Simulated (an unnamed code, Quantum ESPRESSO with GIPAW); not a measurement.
# BaSO4: NMR parameters from first principles

Wanted: NMR shieldings and quadrupolar couplings for each site of BaSO4.

Program: Quantum ESPRESSO with GIPAW 8.0dev (patched build). Level of theory: DFT, PBE, plane-wave PAW (pslibrary 1.0.0 recipes), scalar-relativistic, GIPAW; a patched development version of the program. Results are calculated unless marked as measured.

Most raw output is cut from this account.

**1. The starting structure**

It takes space group F-43m (No. 216, cubic). The conventional cell has a = 7.391 Å, b = 7.391 Å, c = 7.391 Å, α = 90.00°, β = 90.00°, γ = 90.00°. Nearest to Ba lie 12 O at 3.08 Å. Nearest to S lie 4 O at 1.49 Å. Nearest to O lie 1 S at 1.49 Å and 3 Ba at 3.08 Å. Farther neighbours and most contacts between anions are not listed.

The cell is a computed entry of the Materials Project; it need not be the form that is stable at ambient conditions.

This structure had its atoms and cell relaxed beforehand (DFT, PBE, plane-wave PAW, default files (PAW set soft_2), scalar-relativistic, the unnamed code), starting from the database entry, since shieldings follow bond lengths closely.

**2. The SCF step**

The shielding is a linear response of the occupied states, which this run provides. It is converged far beyond what an energy needs, since the response uses the wavefunctions themselves. No empty states are asked for: the response is solved without them. The mesh has a spacing of 0.37 Å⁻¹ at most. The PAW files were made with ld1.x from the pslibrary 1.0.0 recipes, with GIPAW reconstruction switched on.

Contents of scf.in:

```
&control
  calculation = 'scf'
  prefix = 'x'
  outdir = './tmp/'
  pseudo_dir = './'
/
&system
  ibrav = 0
  nat = 6
  ntyp = 3
  ecutwfc = 55
  ecutrho = 330
  nbnd = 20
/
&electrons
  conv_thr = 1.0d-10
  mixing_beta = 0.7
  electron_maxstep = 100
/
ATOMIC_SPECIES
  Ba 137.327 Ba.pbe-spn-kjpaw_psl.1.0.0-gipaw.UPF
  S 32.060 S.pbe-n-kjpaw_psl.1.0.0-gipaw.UPF
  O 15.999 O.pbe-n-kjpaw_psl.1.0.0-gipaw.UPF
CELL_PARAMETERS angstrom
  0.00000000 3.69560202 3.69560202
  3.69560202 0.00000000 3.69560202
  3.69560202 3.69560202 0.00000000
ATOMIC_POSITIONS crystal
  Ba 0.50000000 0.50000000 0.50000000
  S 0.00000000 -0.00000000 -0.00000000
  O 0.88322559 0.88322559 0.88322559
  O 0.35032322 0.88322559 0.88322559
  O 0.88322559 0.88322559 0.35032322
  O 0.88322559 0.35032322 0.88322559
K_POINTS automatic
  4 4 4 0 0 0
```

Command:

```bash
mpirun -np 2 pw.x -nk 2 -in scf.in > scf.out
```

It converged in 35 cycles to an estimated accuracy of 3e-11 Ry, on 8 irreducible k-points.

**3. Shieldings**

The job finds the current that a weak uniform field induces (applied as a long wave, q_gipaw) and the field that this current makes at each nucleus. On atoms with p or d valence electrons much of the paramagnetic part arises close to the nucleus, where the PAW partial waves rebuild the true states. pawproj makes the reconstruction use the PAW data sets' own projectors.

Contents of nmr.in:

```
&inputgipaw
  job = 'nmr'
  prefix = 'x'
  tmp_dir = './tmp/'
  restart_mode = 'from_scratch'
  verbosity = 'low'
  q_gipaw = 0.01
  spline_ps = .true.
  conv_threshold = 1.0d-14
  use_nmr_macroscopic_shape = .true.
  pawproj(1) = .true.
  pawproj(2) = .true.
  pawproj(3) = .true.
/
```

Command:

```bash
mpirun -np 2 gipaw.x -nk 2 -in nmr.in > nmr.out
```

The f-sum rule is met to 0.0043 of 41.8 (0.01 %). Converged shieldings require that this miss be small, but a small miss does not prove them. This build smooths some augmentation functions of the files as it reads them, which, it says, moves results; by how much was not measured here.

From the symmetric part of each tensor, with principal values σ11 ≤ σ22 ≤ σ33: σ_iso is their mean, the span is σ33 − σ11 and the skew 3(σ_iso − σ22)/span. (gipaw.x prints an anisotropy in another convention.)

```
site  atom no.  atoms in cell  σ_iso (ppm)  span (ppm)  skew
  Ba         1              1         5571           0     -
   S         2              1         87.9         0.0     -
   O         3              4         39.6        63.1  1.00
```

The printed totals hold a macroscopic shape term of 8.6 ppm, which is taken off the shieldings here and below (some reference lines add a sphere's term back, as they say). It is the term of a spherical sample, from the valence susceptibility, a rough estimate, since the susceptibility converges slowly and lacks part of the PAW terms. Differences within the crystal don't depend on it, but shieldings of different compounds can't be compared to better than a few ppm without it.

Ba and S sit on cubic site symmetry, where the tensor must be isotropic. An axis of order three or more runs through O, so two principal values coincide and the skew is ±1. In this run the largest span is that of O (site symmetry 3m), with principal values 18.6, 18.6 and 81.7 ppm. On O the most shielded direction lies along its short bond to S: a field along the bond can't mix the bonding orbital with those across it, so the paramagnetic term is smallest there.

How the isotropic values are made up (ppm). The core part is that of the free atom's core; bare is the current of the smooth valence states; the last two are what the PAW spheres add to the diamagnetic and the paramagnetic current:

```
site    core   bare  reconstruction, dia  reconstruction, para
  Ba  6129.8  114.2                -38.5                -634.6
   S   979.8  -61.3                 -4.5                -826.0
   O   271.1    9.5                 17.1                -258.0
```

**4. Electric field gradients**

17O has a quadrupole moment, which couples to the field gradient and broadens the lines. The gradient is a property of the ground-state density and needs no response; it is taken from a second code that counts the whole PAW charge. C_Q = eQV_zz/h, with Q = -0.02558 barn for 17O.

This step: DFT, PBE, plane-wave PAW, default files (PAW set soft_2), scalar-relativistic, field gradients (unnamed code), on the same atoms.

Contents of input.yaml:

```yaml
crystal:
  lattice:
    - [0.0, 3.6956020238, 3.6956020238]
    - [3.6956020238, 0.0, 3.6956020238]
    - [3.6956020238, 3.6956020238, 0.0]
  atoms:
    - { symbol: Ba, position: [0.5, 0.5, 0.5] }
    - { symbol: S, position: [0.0, 0.0, 0.0] }
    - { symbol: O, position: [0.8832255927, 0.8832255927, 0.8832255927] }
    - { symbol: O, position: [0.3503232218, 0.8832255927, 0.8832255927] }
    - { symbol: O, position: [0.8832255927, 0.8832255927, 0.3503232218] }
    - { symbol: O, position: [0.8832255927, 0.3503232218, 0.8832255927] }
kpoints:
  mp_grid: { grid: [4, 4, 4] }
scf:
  occupations: { method: fixed }
hamiltonian:
  xc: pbe
output:
  forces: false
  stress: false
  efg: { quadrupole_moments_barn: { Ba: 0.236, S: -0.0694, O: -0.02558 } }
```

Command:

```bash
dft run input.yaml --threads 2 --pin off --max-ram 4096MiB --backend cpu --events-out ev --progress --plain --runs-dir out
```

Elapsed: 2.5 s, on 2 threads; peak memory 0.41 GiB; 3.6 s of CPU time.

gipaw.x (job efg) gives them too; on PAW files it lacks the augmentation charge of neighbouring atoms. V_zz in 10²¹ V/m²:

```
site  unnamed  gipaw.x  η_Q, first  η_Q, second
   O  11.860   11.811        0.00         0.00
```

Gradients over 0.05 agree within 1 %.

Among nuclei of half-integer spin the second-order effect is largest for 17O on O (spin 5/2, C_Q -7.34 MHz): at 9.4 T it moves the centre of gravity of the MAS line by -110 ppm from δ_iso, and by a quarter of that at twice the field, by δ_Q = −(3/40)(C_Q/ν0)²(1 + η²/3)[I(I+1) − 3/4]/[I²(2I−1)²] × 10⁶ ppm with ν0 = 54.3 MHz.

**5. NMR parameters by site**

Covalently bonded atoms count as neighbours within 1.18 times the sum of their radii. Otherwise a cation's neighbours lie within 1.2 times its shortest bond (1.3 for large cations, each anion's radius taken off where they differ), and an anion's are the cations that count it.

```
site  atom no.  atoms in cell                     surroundings     bonds (Å)  σ_iso (ppm)  C_Q (MHz)   η_Q
  Ba         1              1                            BaO12         3.084         5571       0.00  0.00
   S         2              1                              SO4         1.495         87.9       0.00  0.00
   O         3              4  non-bridging on S; 4 neighbours  1.49 to 3.08         39.6      -7.34  0.00
```

Simulated spectrum: 17O fast MAS, 11.7 T (67.6 MHz), central transition to second order, lines broadened by 2.2 ppm; the axis counts ppm from the isotropic position of O, as −Δσ; rigid lattice, with dipolar and J couplings and satellite transitions left out.

offset (ppm), intensity and a bar:
```
    -10.5       0.00 
    -16.2       0.00 
    -21.8       0.02 #
    -26.1       1.00 ##############################
    -27.4       0.75 #######################
    -32.6       0.39 ############
    -38.2       0.30 #########
    -43.8       0.26 ########
    -49.0       0.24 #######
    -54.6       0.22 #######
    -60.2       0.21 ######
    -65.4       0.21 ######
    -71.0       0.20 ######
    -76.6       0.20 ######
    -82.3       0.21 ######
    -87.4       0.22 ######
    -93.1       0.23 #######
    -98.7       0.27 ########
   -103.9       0.33 ##########
   -109.5       0.73 ######################
   -109.9       0.75 ######################
   -115.1       0.05 #
   -120.3       0.04 #
   -125.9       0.04 #
   -131.5       0.03 #
   -137.1       0.03 #
   -142.3       0.03 #
   -147.9       0.03 #
   -153.5       0.03 #
   -158.7       0.03 #
   -164.3       0.03 #
   -170.0       0.03 #
   -175.1       0.03 #
   -180.8       0.00 
   -186.4       0.00 
   -191.6       0.00
```

Most prominent maxima (ppm: height): -26.1: 1.00, -109.9: 0.75.

**6. Other settings and structures**

Each row names what was changed: the structure as given shows what the relaxation did; the other centring of the mesh tests the sampling; another cell volume at fixed fractional coordinates shows the pull of bond length.

Changes of σ_iso (ppm) against the run above (PBE, cutoffs 55 and 330 Ry, mesh 4×4×4).

```
               run  f-sum miss     Ba      S      O
structure as given      0.0041   +5.8   +3.4   +3.6
      mesh shifted      9.0e-4   +0.6   +0.0   +0.2
    volume × 1.040      0.0042  +29.8  -21.2  -16.2
```

The largest move is +29.8 ppm, on Ba, from volume × 1.040.

**7. Results**

| Item | Value |
| --- | --- |
| 17O shielding without shape term | 39.6 ppm |
| 17O size of C_Q | 7.34 MHz |
| 137Ba shielding without shape term | 5571 ppm |
| 33S shielding without shape term | 87.9 ppm |

What this shows: 17O has one site (non-bridging on S; 4 neighbours), with isotropic shielding 39.6 ppm (shape term left out) and C_Q -7.34 MHz. A shift needs a reference, δ = σ_ref − σ, fixed on measured compounds; for 17O of this kind at this level too few were at hand, or they scattered too widely about a line, so none is given. A finer mesh and a higher cutoff were not carried through on these files; the other centring of the mesh moves shieldings by 0.6 ppm at most, a guide to the sampling error. Spin-orbit coupling is missing, which matters for Ba. The scalar-relativistic files are used with non-relativistic response operators, which weighs most on the heavy atoms' own shieldings. In PBE checks against another PAW code, field gradients made this way came out 2 to 6 % larger on O (three silicas and corundum) and 10 % smaller on Al (corundum alone). This build of gipaw.x prints that it is not audited and that its numbers are no references by themselves. It also reports spline_ps as false although the input sets it; why was not traced. Without spin-orbit coupling, gradients at and beside the heavy atoms are unsure.

[Logs are printed without paths, hosts, clocks, repeated set-up lines and the standing remarks that a program may print on its own settings, such as how far it seeks lower states.]

[Hosts, paths, dates, database ids (printed as entryN), source tags and the programs' standing remarks are cut or masked in the printed files.]

[Where no reference line passes its bar on scatter, no shift is given, so a measured shift of this compound may stand uncompared.]
